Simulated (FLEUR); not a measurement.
Records of electronic-structure calculations.

**Magnetic state of SrCuO2 from several starts**

Symmetry: Cmcm, No. 63, orthorhombic system. Conventional cell: a = 3.565 Å, b = 16.326 Å, c = 3.921 Å, α = 90.00°, β = 90.00°, γ = 90.00°. Sr has 7 O at 2.50 to 2.65 Å nearest. Nearest to Cu lie 4 O at 1.89 to 1.96 Å. Nearest to O lie 3 Cu at 1.89 to 1.96 Å and 2 Sr at 2.57 Å. Nearest to O lie 1 Cu at 1.91 Å and 5 Sr at 2.50 to 2.65 Å. Farther neighbours and most contacts between anions are not listed.

```yaml
method: PBE with U = 6 eV on Cu d; all-electron FLAPW, Dirac cores, scalar-relativistic bands
program: FLEUR MaX-R8.1
settings_of_one_run: kmax 4.4 1/bohr, gmax 13.2 1/bohr, muffin tin radii Sr: 2.8, Cu: 2.23, O: 1.26 bohr, lmax Sr: [10, 8], Cu: [8, 6], O: [6, 4], hist occupations, smearing width 0.05 eV, mixer Anderson, mixing 0.05, max iterations 120, stop 0.0001 me/bohr³, collinear spin, 8×8×8 k-mesh, double counting FLL, mesh matched on, radial mesh refined on, starting moments 0 0 1 -1 0 0 0 0 μB
cost: 3 runs, 47 min in all on 8 MPI ranks of Arm Neoverse V1, shared host (the runs of this entry)
notes: Only 3 starts were tried; other patterns of signs, canted and longer-period orders were not.
lowest_state_found: antiferromagnetic (initial antiferro +-)
largest_site_spin_moment: 0.174 μB
next_finished_state: non-magnetic, 16.5 meV a seeded atom higher
spinless_run_over_the_lowest_under_a_u_no_clean_measure_of_the_moments: 16.5 meV a seeded atom
```

The lowest state found is antiferromagnetic, reached from the start antiferro +-, with moments up to 0.174 μB. Under a U a spinless run can be left with part-filled orbitals, which the U penalises, or fall into a low-spin state, so its energy is no clean measure of what the moments gain.

[Logs and program files are shortened in this print: banners, set-up blocks, solver, clock and traceback lines can be left out without a mark of their own.]

[Logs are printed without paths, hosts, clocks, repeated set-up lines and the standing remarks that a program may print on its own settings, such as how far it seeks lower states.]

[Hosts, paths, dates, database ids (printed as entryN), source tags and the programs' standing remarks are cut or masked in the printed files.]

[Where a cell is said to come from a database of computed structures, the database is the Materials Project.]
